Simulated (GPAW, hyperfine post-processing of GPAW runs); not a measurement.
# Reading the 17O spectrum of KCrO2

Calculated values: DFT, revPBE+U, plane-wave PAW, GPAW setups, collinear spin, scalar-relativistic (GPAW), contact and point-dipole shifts scaled to 320 K with Θ = 0 K (a pure Curie law); spin-only moments, above the ordering temperature.

```xyz
8
Lattice="-1.5221 2.6364 0.0000 -6.0885 0.0000 0.0000 -1.5221 0.8788 5.9641" Properties=species:S:1:pos:R:3 pbc="T T T"
Cr   -3.0442    1.7576    2.9820
Cr   -6.0885    1.7576    2.9820
K     0.0000    0.0000    0.0000
K    -3.0442    0.0000    0.0000
O    -1.5221    0.8791    1.9262
O    -4.5664    0.8791    1.9262
O    -4.5664    2.6361    4.0379
O    -7.6106    2.6361    4.0379
```

17O MAS at 11.7 T (67.6 MHz), 62.5 kHz, 320 K; contact and dipolar shift alone, no orbital or quadrupolar part; lines under 1.5 % of the strongest are left out. Lines of the NMR spectrum (strongest = 100):

| position (ppm) | intensity |
| --- | --- |
| -3713.5 | 2.9 |
| -2788.4 | 10 |
| -1863.3 | 100 |
| -938.1 | 14 |

**Question.** Which lines are isotropic ones rather than spinning sidebands, and which O atoms give them?

Sidebands are spaced by 925 ppm (the spinning rate over the resonance of 67.6 MHz). An isotropic line need not be the tallest: it is the area-weighted centre of its own family of sidebands, and the one that stays put when the rate is changed. Isotropic shifts: -1863 ppm for atom 5 and the 3 atoms equivalent to it (bonded to 3 Cr at 2.05 Å), reduced anisotropy -1180 ppm.

Measured cost: 3.6 min on 4 MPI ranks of Arm Neoverse V1, shared host (GPAW, SCF, revPBE+U, spin-polarised, KCrO2, 8 atoms, k-mesh 7×7×7, cutoff 500 eV).

[Logs are printed without paths, hosts, clocks, repeated set-up lines and the standing remarks that a program may print on its own settings, such as how far it seeks lower states.]

[Hosts, paths, dates, database ids (printed as entryN), source tags and the programs' standing remarks are cut or masked in the printed files.]
